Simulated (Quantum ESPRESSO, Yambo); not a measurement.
Related calculations, starting from BP (F-43m).

```
B P
1.0
     0.00000    2.26900    2.26900
     2.26900    0.00000    2.26900
     2.26900    2.26900    0.00000
B P
1 1
Direct
  0.00000 0.00000 0.00000
  0.25000 0.25000 0.25000
```

The cell and positions come from the Crystallography Open Database and are kept as given unless a step says otherwise.

G0W0 on PBE (4×4×4 mesh, Godby-Needs plasmon pole) with the bands raised and the other setting held. Program: Yambo 5.3.0.

```csv
run,1000 / bands,G0W0 gap (eV)
"279 bands, screening to 210.9 eV",3.584,2.071
"132 bands, screening to 210.9 eV",7.576,2.058
"73 bands, screening to 210.9 eV",13.7,2.025
"38 bands, screening to 210.9 eV",26.32,1.974
"20 bands, screening to 210.9 eV",50,1.945
```

Fit the values against 1000 / bands by a straight line and predict the withheld run, 201 bands, screening to 210.9 eV (1000 / bands = 4.975). How good is the prediction?

Least squares: the means are x = 20.23 and y = 2.015 eV; Σ(x − x̄)(y − ȳ) = -3.869 and Σ(x − x̄)² = 1403, so the slope is -0.002757.

G0W0: 2.070 −0.00276 x eV, with an r.m.s. residual of 0.014 eV. It predicts 2.057 eV; the run gave 2.067 eV, a miss of +0.010 eV, 8 % of the range of the series. The prediction is good.

An intercept here is a limit in this one setting alone. Bands and cutoff are coupled, so one setting never gives the basis limit.

Limits: not at the basis limit; coarse k mesh.

Wall times in the study that this comes from, which may hold more runs than are used here (PBE, BP, 2 atoms, cutoff 68 Ry), all on 4 MPI ranks of Arm Neoverse V1, shared host:

| program | run | k-mesh | bands | wall time |
| --- | --- | --- | --- | --- |
| Quantum ESPRESSO's pw.x | SCF | 8×8×8 | – | 2.1 s |
| Quantum ESPRESSO's pw.x | states at fixed density | 4×4×4 | 279 | 12 s |

Each time is that of one step. Some steps read the files of earlier runs, which need not all be listed here.

[Paths, hosts, dates, memory and timing lines, banners, echoed tables and standing remarks are left out of the program output.]

[Logs are printed without paths, hosts, clocks, repeated set-up lines and the standing remarks that a program may print on its own settings, such as how far it seeks lower states.]

[Runs of the session that timed out or met a known fault of the program may be left out.]

[Hosts, paths, dates, database ids (printed as entryN), source tags and the programs' standing remarks are cut or masked in the printed files.]

[This study's Quantum ESPRESSO runs used version 7.5.]
